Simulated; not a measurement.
# ZrCu (Pm-3m): following an unstable mode

Which phase does ZrCu (Pm-3m) fall into along its unstable mode, and how much energy does it gain?

Calculated with an electronic-structure code; DFT PBEsol, scalar-relativistic, plane waves, PAW; PAW set soft_1.

### 1. The structure

Symmetry: Pm-3m, No. 221, cubic system. Conventional cell: a = 3.225 Å, b = 3.225 Å, c = 3.225 Å, α = 90.00°, β = 90.00°, γ = 90.00°. Zr has 8 Cu at 2.79 Å nearest. Nearest to Cu lie 8 Zr at 2.79 Å. Farther neighbours are not listed.

### 2. Phonons on a q mesh

The cell comes from relaxations at this level that are not shown. Stability and thermal properties need the whole zone. Linear response on a 4×4×4 q mesh gives force constants as far as a supercell of that size would.

input.yaml reads:

```yaml
crystal:
  lattice:
    - [3.2250666623, 0.0, 0.0]
    - [0.0, 3.2250666623, 0.0]
    - [0.0, 0.0, 3.2250666623]
  atoms:
    - { symbol: Zr, position: [0.5, 0.5, 0.5] }
    - { symbol: Cu, position: [0.0, 0.0, 0.0] }
kpoints:
  mp_grid: { grid: [16, 16, 16] }
hamiltonian:
  xc: pbesol
  pseudopotentials: { kind: paw, paw: { folder: soft_1 }, xc_functional: pbe }
scf:
  occupations: { method: methfessel_paxton, width: 0.2 }
output:
  eigenvalues: true
phonons:
  method: dfpt
  qmesh: [4, 4, 4]
  temperatures: { t_max: 1000, t_step: 50 }
  qpath:
    path:
      - [[0.0, 0.0, 0.0], [0.0, 0.5, 0.0], [0.5, 0.5, 0.0], [0.0, 0.0, 0.0], [0.5, 0.5, 0.5], [0.0, 0.5, 0.0]]
      - [[0.5, 0.5, 0.5], [0.5, 0.5, 0.0]]
    npoints: 10
```

On the command line:

```console
> dft run input.yaml --threads 4 --pin off --max-ram 10240MiB --backend cpu --events-out ev --progress --plain --runs-dir out
```

Numbers of over 12 decimals in the logs are rounded to 6 here.

Output:

```text
Engine: dft, aarch64-unknown-linux-gnu
Pseudopotentials: kind: paw
Pseudopotential: Zr, paw, valence charge 12, recommended cutoff 420 eV (normal), soft_1/Zr.paw
Pseudopotential: Cu, paw, valence charge 19, recommended cutoff 420 eV (normal), soft_1/Cu.paw
Functional definition: PBEsol
  exchange = pbesol_x
  correlation = pbesol_c
Crystal: 2 atoms, lattice volume = 33.544 Å³
Basis set: ecut = 420 eV, 691 PW (Γ), exchange–correlation on 48×48×48 points (8 copies of the dense FFT grid, shifted against one another)
Bands: 20, of which v1, the nominal top of the filled ones, is band 16 counted from 1 (15 counted from 0)
Symmetry: 48 space group operations
k-points: 165 of 4096
Non-local potential: Zr, projectors of the file, l = 0: 3, l = 1: 2, l = 2: 2, l = 3: 1
Non-local potential: Cu, projectors of the file, l = 0: 3, l = 1: 2, l = 2: 3, l = 3: 1
PAW form: soft (Blöchl's): semilocal exchange-correlation on the pseudo side does not see the compensation charge
PAW frozen core: Zr, regenerated for the run's functional, and the local potential with it (the file was generated under x = pbe(κ = 0.804, μ = 0.219515), c = pbe(β = 0.066725))
PAW frozen core: Cu, regenerated for the run's functional, and the local potential with it (the file was generated under x = pbe(κ = 0.804, μ = 0.219515), c = pbe(β = 0.066725))
PAW one-centre angular grid: Zr, 590 points (default); XC on 64 Gauss nodes
PAW one-centre angular grid: Cu, 590 points (default); XC on 64 Gauss nodes
Initial density: superposition of atomic densities (chi_scale 0.1, normalization cell, long waves kept (reshape's long-wave potential 0.00 eV rms))
Initial wavefunctions: pseudopotential atomic-orbital guess
Functional: x = pbesol(κ = 0.804, μ = 0.123457), c = pbesol(β = 0.046)
SCF iter   1: F=—  HF=-10729.455052 eV  |F-HF|=—  |Δ(HF+E_count)|=         —  Δρ=9.41e-1  dr2=2.43e2  ethr=3.10e-3  ⟨swp⟩=4.2  Hψ=12242  notcnv=0
preconditioner: auto → none  [metal: Δε(μ)=0.003 eV  Ē_g=4.507 eV  σ=0.200 eV  W_gap=0.01  n_scr=6 (ndim 8)  ℏωp=24.8 eV  f_vac=0.000  D(μ)=7.49/eV (n_scr^D=146)  sad-step TF]
SCF iter   2: F=—  HF=-10721.249547 eV  |F-HF|=—  |Δ(HF+E_count)|=    8.21e0  S|Δr|=    0.00e0  Δρ=4.62e-1  dr2=6.39e1  ethr=3.10e-3  ⟨swp⟩=2.0  Hψ=7920  notcnv=0
SCF iter   3: F=—  HF=-10718.285585 eV  |F-HF|=—  |Δ(HF+E_count)|=    2.96e0  S|Δr|=    0.00e0  Δρ=1.54e-1  dr2=6.86e0  ethr=3.10e-3  ⟨swp⟩=2.1  Hψ=6333  notcnv=0
SCF iter   4: F=—  HF=-10717.855690 eV  |F-HF|=—  |Δ(HF+E_count)|=   4.30e-1  S|Δr|=    0.00e0  Δρ=7.00e-2  dr2=1.60e0  ethr=3.10e-3  ⟨swp⟩=1.9  Hψ=5035  notcnv=0
SCF iter   5: F=—  HF=-10717.665877 eV  |F-HF|=—  |Δ(HF+E_count)|=   1.90e-1  S|Δr|=    0.00e0  Δρ=1.54e-2  dr2=4.29e-2  ethr=3.10e-3  ⟨swp⟩=2.2  Hψ=4909  notcnv=0
SCF iter   6: F=—  HF=-10717.670944 eV  |F-HF|=—  |Δ(HF+E_count)|=   5.07e-3  S|Δr|=    0.00e0  Δρ=1.15e-2  dr2=4.41e-2  ethr=1.38e-4  ⟨swp⟩=1.6  Hψ=5256  notcnv=0
SCF iter   7: F=—  HF=-10717.664928 eV  |F-HF|=—  |Δ(HF+E_count)|=   6.02e-3  S|Δr|=    0.00e0  Δρ=1.97e-3  dr2=1.08e-3  ethr=1.38e-4  ⟨swp⟩=1.4  Hψ=3397  notcnv=0
SCF iter   8: F=—  HF=-10717.664839 eV  |F-HF|=—  |Δ(HF+E_count)|=   8.89e-5  S|Δr|=    0.00e0  Δρ=3.81e-4  dr2=3.65e-5  ethr=3.49e-6  ⟨swp⟩=2.2  Hψ=4267  notcnv=0
SCF iter   9: F=—  HF=-10717.664836 eV  |F-HF|=—  |Δ(HF+E_count)|=   3.36e-6  S|Δr|=    0.00e0  Δρ=9.35e-5  dr2=2.72e-6  ethr=1.18e-7  ⟨swp⟩=1.5  Hψ=3525  notcnv=0
SCF iter  10: F=—  HF=-10717.664836 eV  |F-HF|=—  |Δ(HF+E_count)|=   8.83e-8  S|Δr|=    0.00e0  Δρ=4.76e-5  dr2=6.57e-7  ethr=8.78e-9  ⟨swp⟩=1.5  Hψ=3464  notcnv=0
SCF iter  11: F=—  HF=-10717.664836 eV  |F-HF|=—  |Δ(HF+E_count)|=   8.21e-8  S|Δr|=    0.00e0  Δρ=1.75e-6  dr2=7.48e-10  ethr=2.12e-9  ⟨swp⟩=2.1  Hψ=4222  notcnv=0
SCF iter  12: F=-10717.664836 eV  HF=-10717.664836 eV  |F-HF|=1.82e-12  |Δ(HF+E_count)|=  6.18e-11  S|Δr|=    0.00e0  Δρ=2.02e-7  dr2=3.94e-12  ethr=1.00e-12  ⟨swp⟩=4.2  Hψ=16510  notcnv=0
SCF 1 converged in 12 iterations: F = -10717.664836 eV  dr2 = 3.94e-12
  greatest PAW one-centre occupation: 1.000 electrons in one spin orbital (limit 2), on the Cu atom at site 1 (counted from 0), in its partial waves of l = 0
phonons: the bands overlap, so this run is a metal and interpolates without the dipole-dipole term. If the crystal is really an insulator or semiconductor, its LO-TO splitting is missing
NSCF: frozen V_eff on 165 k-points
NSCF: frozen V_eff on 405 k-points
DFPT response loops at q = (0, 0, 0) (fractional): preconditioner auto → Kerker (q_TF=auto, 2.693 Å⁻¹) (partly filled bands, converged f_vac=0.000); β = 1.00, the filter's whole step (`scf.mixing.beta` (0.50) is not read by the response loops under this deck's `scf.mixing.preconditioner`; to damp them name `kerker` or `kerker_dos`, under which they read `scf.mixing.beta`, and type it under 1.00, their step now; both keys bind the ground state too); Broyden in place of MSR1
NSCF: frozen V_eff on 2592 k-points
DFPT response loops at q = (0, 0, 0.25) (fractional): mixed as the last ones told, above
NSCF: frozen V_eff on 1458 k-points
DFPT response loops at q = (0, 0, -0.5) (fractional): mixed as the last ones told, above
NSCF: frozen V_eff on 4608 k-points
DFPT response loops at q = (0, 0.25, 0.25) (fractional): mixed as the last ones told, above
NSCF: frozen V_eff on 2592 k-points
DFPT response loops at q = (0, 0.25, -0.5) (fractional): mixed as the last ones told, above
NSCF: frozen V_eff on 1458 k-points
DFPT response loops at q = (0, -0.5, -0.5) (fractional): mixed as the last ones told, above
NSCF: frozen V_eff on 4352 k-points
DFPT response loops at q = (0.25, 0.25, 0.25) (fractional): mixed as the last ones told, above
NSCF: frozen V_eff on 4608 k-points
DFPT response loops at q = (0.25, 0.25, -0.5) (fractional): mixed as the last ones told, above
NSCF: frozen V_eff on 2592 k-points
DFPT response loops at q = (0.25, -0.5, -0.5) (fractional): mixed as the last ones told, above
NSCF: frozen V_eff on 810 k-points
DFPT response loops at q = (-0.5, -0.5, -0.5) (fractional): mixed as the last ones told, above
SCF converged after 12 iterations
Stability not checked: this state was not tested for a lower state beside it, because cold or Methfessel-Paxton smearing, or corrected tetrahedra, fill the levels in a way that the test cannot read (fill_not_monotonic; see scf.lower_state_search)
Free energy (F): -10717.664836 eV
Harris-Foulkes:  -10717.664836 eV  (|F-HF|=1.82e-12)
Internal energy: -10717.657739 eV  (E = F + TS)
E sigma→0 (E₀):  -10717.663062 eV
Entropy (-TS):   -0.007097 eV (-3.549 meV/atom)
Fermi energy:    15.437585 eV
--- Per-component energies (eV) ---
  E_band       = -469.980379
  E_kinetic    = 580.709891
  E_local      = -5765.898286  (includes V_loc(G=0)·N_el)
  E_nonlocal   = 964.303185
  E_hartree    = 2428.606819
  E_xc         = -223.151149
  E_vxc        = -272.475721  (∫ρ·V_xc dr)
  E_paw        = -4687.486826  (= ΣΔE_a)
  E_vpaw       = -833.834071  (= ΣTr[D̂ρ^β])
  E_aug_tail   = 0.000920  (compensation charges beyond the density's cutoff)
  E_ewald      = -4015.114217
  E_core_change = 0.371924  (= ΣΔE_core)
  E_smearing   = -0.007097  (= −TS)
  E_closure    = 0.000000  (closes the sum)
  Σ components = -10717.664836   (vs F -10717.664836, Δ=0.00e0)
--- Band table (eV; the first three rows and the last of 165) ---
  k-point 0: bands = [... 12 lower, 12.3496, 12.3496, 15.3528, 15.3528, 19.5600, 19.5600, 19.5600, 22.4322]
  k-point 1: bands = [... 12 lower, 12.3470, 12.3549, 15.3359, 15.3715, 19.3100, 19.3100, 19.5549, 22.1729]
  k-point 2: bands = [... 12 lower, 12.3402, 12.3700, 15.2859, 15.4087, 18.7633, 18.7633, 19.5403, 21.5635]
  k-point 164: bands = [... 12 lower, 12.8185, 12.9126, 12.9126, 12.9126, 18.0806, 21.0036, 21.0036, 22.7431]
--- Phonons (Γ-DFPT): 2 representative perturbations + reference (Σ response iterations 7) ---
  ASR residual: 9.765e-5 → 0.000e0 eV/Å²; symmetrization residual: 3.199e-6 eV/Å²
  ASR residual per site (eV/Å²): 8.71e-5 9.76e-5
  Γ frequencies (cm⁻¹): 0.00 0.00 0.00 159.19 159.19 159.19
--- Phonons (arbitrary-q DFPT): 10 irreducible q on the 4×4×4 mesh ---
  q = [0.0000, 0.0000, 0.0000] (star 1, of the zone-centre solve; hermiticity 1.83e-6, symmetrization 7.44e-13): -0.00 -0.00 0.00 159.19 159.19 159.19
  q = [0.0000, 0.0000, 0.2500] (star 6, 4 solved perturbations in 4032 linear systems a pass and spin channel, the states on 1296 of 4096 k-point pairs; hermiticity 1.47e-6, symmetrization 2.12e-13): 60.52 60.52 92.40 151.67 151.67 157.31
  q = [0.0000, 0.0000, -0.5000] (star 3, 4 solved perturbations in 2268 linear systems a pass and spin channel, the states on 729 of 4096 k-point pairs; hermiticity 4.55e-14, symmetrization 7.72e-13): 93.15 118.67 118.67 123.73 123.73 196.88
  q = [0.0000, 0.2500, 0.2500] (star 12, 4 solved perturbations in 7056 linear systems a pass and spin channel, the states on 2304 of 4096 k-point pairs; hermiticity 1.28e-6, symmetrization 8.62e-14): -23.00 74.77 106.67 140.54 154.96 176.79
  q = [0.0000, 0.2500, -0.5000] (star 12, 6 solved perturbations on 1296 of 4096 k-point pairs; hermiticity 1.02e-7, symmetrization 8.90e-14): -51.76 84.45 105.65 122.05 176.26 203.02
  q = [0.0000, -0.5000, -0.5000] (star 3, 4 solved perturbations in 2268 linear systems a pass and spin channel, the states on 729 of 4096 k-point pairs; hermiticity 3.39e-7, symmetrization 3.43e-14): -60.19 -60.19 99.08 113.86 197.71 197.71
  q = [0.2500, 0.2500, 0.2500] (star 8, 2 solved perturbations on 2176 of 4096 k-point pairs; hermiticity 4.90e-7, symmetrization 3.44e-13): 65.94 69.69 69.69 169.55 169.55 169.71
  q = [0.2500, 0.2500, -0.5000] (star 12, 4 solved perturbations in 7056 linear systems a pass and spin channel, the states on 2304 of 4096 k-point pairs; hermiticity 2.06e-7, symmetrization 8.98e-14): -50.82 88.29 116.71 154.37 173.35 201.09
  q = [0.2500, -0.5000, -0.5000] (star 6, 4 solved perturbations in 4032 linear systems a pass and spin channel, the states on 1296 of 4096 k-point pairs; hermiticity 2.12e-7, symmetrization 2.44e-13): 57.29 57.29 117.67 142.33 201.65 201.65
  q = [-0.5000, -0.5000, -0.5000] (star 1, 2 solved perturbations on 405 of 4096 k-point pairs; hermiticity 5.03e-14, symmetrization 1.15e-12): 102.44 102.44 102.44 202.92 202.92 202.92
  sum rule: each row above includes the acoustic sum rule's correction from the zone centre's row sums; it moved no ω² by more than (0.65 cm⁻¹)²
  mesh force constants: q→R imaginary residual 2.21e-18; ASR residual 9.765e-5 → 0.000e0 eV/Å²; symmetrization residual 3.109e-15 eV/Å²
  interpolated dispersion: 62 rows × 6 modes
  density of states and harmonic sums: on the 20×20×20 q-mesh, interpolated from the force constants of a 4×4×4 supercell (no non-analytic term)
  largest difference from the sums on the solved wave vectors: F 6.00e-2 eV, S 7.10e-5 and C_V 1.39e-5 eV/K
  zero-point energy: 0.043169 eV/cell   skipped modes (ω ≤ 0): 159, of them read as no rigid motion or as one in doubt: 156 (5.753e-1 modes/cell left out, lowest -61.82 cm⁻¹)   left out of the sums: 9.59e-2 of the cell's modes: C_V's classical limit lies that fraction below 3 k_B per atom; for a crystal, a wire or a layer, F and S can be off by more, and a phonons.interpolated_qmesh denser along its periods is the remedy for the sampling
```

Run time: 11 min. Hardware: 4 threads of Arm Neoverse V1, shared host; peak memory 3.8 GiB; 43 min of CPU time.

Numbers from this step:

```yaml
volume_per_atom: 16.77 Å³
gap_on_the_k_mesh: 0 eV
sum_rule_residual_before_enforcement: 9.76e-5 eV/Å²
lowest_frequency_on_the_path: -61.82 cm⁻¹
point_group: m-3m
highest_frequency_on_the_path_or_at_a_solved_wavevector: 203.0 cm⁻¹
highest_optical_mode_at_the_zone_centre_no_lo_to_term: 159.2 cm⁻¹
lowest_optical_zone_centre_mode: 159.2 cm⁻¹
lowest_mode_on_the_q_mesh_acoustic_modes_at_gamma_apart: -60.19 cm⁻¹
```

Frequencies (cm⁻¹) solved at each irreducible wavevector; negative means imaginary. Frequencies by wavevector, by row:

```csv
q in reciprocal lattice units,star,mode 1,mode 2,mode 3,mode 4,mode 5,mode 6
0 0 0,1,0,0,0,159.2,159.2,159.2
0 0 0.25,6,60.5,60.5,92.4,151.7,151.7,157.3
0 0 -0.5,3,93.2,118.7,118.7,123.7,123.7,196.9
0 0.25 0.25,12,-23,74.8,106.7,140.5,155,176.8
0 0.25 -0.5,12,-51.8,84.5,105.7,122,176.3,203
0 -0.5 -0.5,3,-60.2,-60.2,99.1,113.9,197.7,197.7
0.25 0.25 0.25,8,65.9,69.7,69.7,169.6,169.6,169.7
0.25 0.25 -0.5,12,-50.8,88.3,116.7,154.4,173.3,201.1
0.25 -0.5 -0.5,6,57.3,57.3,117.7,142.3,201.7,201.7
-0.5 -0.5 -0.5,1,102.4,102.4,102.4,202.9,202.9,202.9
```

Interpolated from a 4×4×4 q mesh. The phonon branches at the labelled points (cm⁻¹):

```csv
point,branch 1,branch 2,branch 3,branch 4,branch 5,branch 6
Γ,0,0,0,159,159,159
halfway,60,60,92,152,152,157
X,93,119,119,124,124,197
halfway,-52,84,106,122,176,203
M,-60,-60,99,114,198,198
halfway,-23,75,107,140,155,177
Γ,0,0,0,159,159,159
halfway,66,70,70,170,170,170
R,102,102,102,203,203,203
halfway,-51,88,117,154,173,201
X,93,119,119,124,124,197
jump to R,102,102,102,203,203,203
halfway,57,57,118,142,202,202
M,-60,-60,99,114,198,198
```

The phonon branches as a text plot (rows in cm⁻¹):

```
    197 |      ***********                  *********************
    186 |           **    ***            ****    **
    175 |     *            ***           **       ***      *
    164 |*   *     *          ***********          * **     *
    153 |*****    *          * *** *   *            *  *
    142 |     *              ***    *                *       *
    131 |      * *         ** *                       * *
    120 |       ******* ***   *      **             ******  ****
    109 |      *  **   *     *                   ***  **   *  ***
     98 |    ****  ********    *       *   *******   *   **     *
     87 |   * *            **       *    **      ****      *
     76 |    *   *           *              *               *
     65 |   *       *         * *       *  *      *     *
     54 |  *              *            * **                  *
     43 | *                    *   *
     32 |  *         *          **   **
     21 |**       *              *  *              *   *
     10 |*                         *
     -1 |                         *
    -12 |                       **
    -23 |                *   ***                              *
    -34 |          *  *    **
    -45 |                **                                    *
    -56 |           *****                           ***         *
         Γ      X      M          Γ            R        X|R     M
```

Symmetry leaves 10 wavevectors to solve. The lowest mode among them, the acoustic zeros apart, lies at q = (0, -0.5, -0.5) and is imaginary, 60.2i cm⁻¹, so the energy falls along it.

### 3. The mode frozen in, largest atomic shift 0 Å

The mode followed lies at q = (0, -0.5, -0.5) with frequency 60.2i cm⁻¹ and is 2-fold degenerate, the softest among the wavevectors solved. At small amplitude the distorted cell has space group no. 65 by a symmetry search on the positions. The undistorted cell that holds it gives the zero of energy on the same k mesh.

System of this step: ZrCu. It takes space group Pm-3m (No. 221, cubic). Conventional cell: a = 3.225 Å, b = 3.225 Å, c = 3.225 Å, α = 90.00°, β = 90.00°, γ = 90.00°. Zr has 8 Cu at 2.79 Å nearest. Nearest to Cu lie 8 Zr at 2.79 Å. Farther neighbours are not listed.

input.yaml, the sections that differ from step 2:

```yaml
crystal:
  lattice:
    - [-3.2250666623, 0.0, 0.0]
    - [0.0, -3.2250666623, -3.2250666623]
    - [0.0, -3.2250666623, 3.2250666623]
  atoms:
    - { symbol: Zr, position: [0.5, 0.0, 0.5] }
    - { symbol: Zr, position: [0.5, 0.5, 0.0] }
    - { symbol: Cu, position: [0.0, 0.5, 0.5] }
    - { symbol: Cu, position: [0.0, 0.0, 0.0] }
kpoints:
  mp_grid: { grid: [14, 10, 10] }
output:
  forces: true
  stress: true
  eigenvalues: true
# hamiltonian, scf: as in step 2
# phonons: removed
```

Output:

```text
[...]
Crystal: 4 atoms, lattice volume = 67.088 Å³
Basis set: ecut = 420 eV, 1347 PW (Γ), exchange–correlation on 48×64×64 points (8 copies of the dense FFT grid, shifted against one another)
Bands: 38, of which v1, the nominal top of the filled ones, is band 31 counted from 1 (30 counted from 0)
Symmetry: 32 space group operations
[...]
k-points: 168 of 1400
[...]
k-point 0: bands = [... 27 lower, 13.3298, 15.3530, 15.3531, 15.9550, 16.0895, 16.0895, 18.3246, 18.3246, ... 3 higher]
  k-point 1: bands = [... 27 lower, 13.2823, 15.3437, 15.3669, 15.4557, 16.0758, 16.4217, 18.2419, 18.3456, ... 3 higher]
  k-point 2: bands = [... 27 lower, 13.1062, 14.9337, 15.3208, 15.4093, 16.0302, 16.5568, 18.0346, 18.4086, ... 3 higher]
  k-point 167: bands = [... 27 lower, 13.3301, 15.9538, 15.9538, 16.0872, 16.0872, 16.0900, 16.0900, 18.3238, ... 3 higher]
[key lines of the parts left out:]
SCF converged after 11 iterations
Free energy (F): -21435.331923 eV
Fermi energy:    15.437514 eV
P = ⅓ Tr σ = -0.0209 GPa (-0.209 kbar)
```

It took 6.8 s on 4 threads; peak memory 0.63 GiB.

This step gave:

| Quantity | Value |
| --- | --- |
| pressure | -0.02090 GPa |
| energy from the undistorted cell | 0 meV/atom |

The run ends at a pressure of -0.02 GPa.

### 4. The mode frozen in, largest atomic shift 0.22 Å

The atoms are moved along the unstable eigenvector, the largest shift by 0.22 Å, with the cell fixed.

input.yaml, the sections that differ from step 3:

```yaml
crystal:
  lattice:
    - [-3.2250666623, 0.0, 0.0]
    - [0.0, -3.2250666623, -3.2250666623]
    - [0.0, -3.2250666623, 3.2250666623]
  atoms:
    - { symbol: Zr, position: [0.5, -0.0123136497, 0.4876863503] }
    - { symbol: Zr, position: [0.5, 0.5123136497, 0.0123136497] }
    - { symbol: Cu, position: [0.0, 0.4658921779, 0.5341078221] }
    - { symbol: Cu, position: [0.0, 0.0341078221, -0.0341078221] }
# kpoints, hamiltonian, scf, output: as in step 3
```

Output:

```text
[...]
Crystal: 4 atoms, lattice volume = 67.088 Å³
Basis set: ecut = 420 eV, 1347 PW (Γ), exchange–correlation on 48×64×64 points (8 copies of the dense FFT grid, shifted against one another)
Bands: 38, of which v1, the nominal top of the filled ones, is band 31 counted from 1 (30 counted from 0)
Symmetry: 8 space group operations
[...]
k-points: 248 of 1400
[...]
k-point 0: bands = [... 27 lower, 13.2956, 15.1226, 15.3268, 15.8819, 16.1106, 16.1436, 18.1878, 18.3169, ... 3 higher]
  k-point 1: bands = [... 27 lower, 13.2554, 15.0908, 15.3030, 15.5097, 16.1125, 16.3920, 18.1440, 18.3042, ... 3 higher]
  k-point 2: bands = [... 27 lower, 13.1023, 14.7918, 15.2438, 15.3863, 16.0662, 16.5029, 17.9757, 18.3399, ... 3 higher]
  k-point 247: bands = [... 27 lower, 13.3176, 15.4722, 15.8772, 15.9453, 16.0916, 16.1617, 16.4879, 18.1534, ... 3 higher]
[key lines of the parts left out:]
SCF converged after 12 iterations
Free energy (F): -21435.345317 eV
Fermi energy:    15.423968 eV
P = ⅓ Tr σ = -0.0742 GPa (-0.742 kbar)
```

Run time: 11 s. Hardware: 4 threads; peak memory 0.74 GiB; 43 s of CPU time.

Numbers from this step:

* pressure: -0.07417 GPa
* energy from the undistorted cell: -3.598 meV/atom

The energy, extrapolated to zero smearing, is -3.60 meV/atom against the undistorted cell.

The run ends at a pressure of -0.07 GPa, with forces up to 0.12 eV/Å.

### 5. Energy along the mode, all amplitudes (two of the runs are shown above)

An imaginary frequency means negative curvature, so the energy should fall and then rise again as anharmonic terms take over.

Numbers from this step:

- depth at the lowest point sampled: 3.598 meV/atom
- largest atomic shift at that point: 0.22 Å

Energy from the parent against largest atomic shift:

```csv
largest atomic shift (Å),energy from the parent (meV/atom)
0.000,0
0.040,-0.415
0.080,-1.52
0.140,-3.57
0.220,-3.60
0.320,9.93
```

Displacement at unit largest shift by atom:

```csv
atom,x (Å),y (Å),z (Å),size
Zr1,0.00,0.36,0.00,0.36
Zr2,0.00,-0.36,0.00,0.36
Cu3,0.00,0.00,1.00,1.00
Cu4,0.00,0.00,-1.00,1.00
```

The lowest of the steps tried is at 0.22 Å, 3.60 meV/atom below the parent; the bottom of the well need not coincide with a step.

(Part 1 of 2 ends here.)

[Logs are printed without paths, hosts, clocks, repeated set-up lines and the standing remarks that a program may print on its own settings, such as how far it seeks lower states.]

[Hosts, paths, dates, database ids (printed as entryN), source tags and the programs' standing remarks are cut or masked in the printed files.]
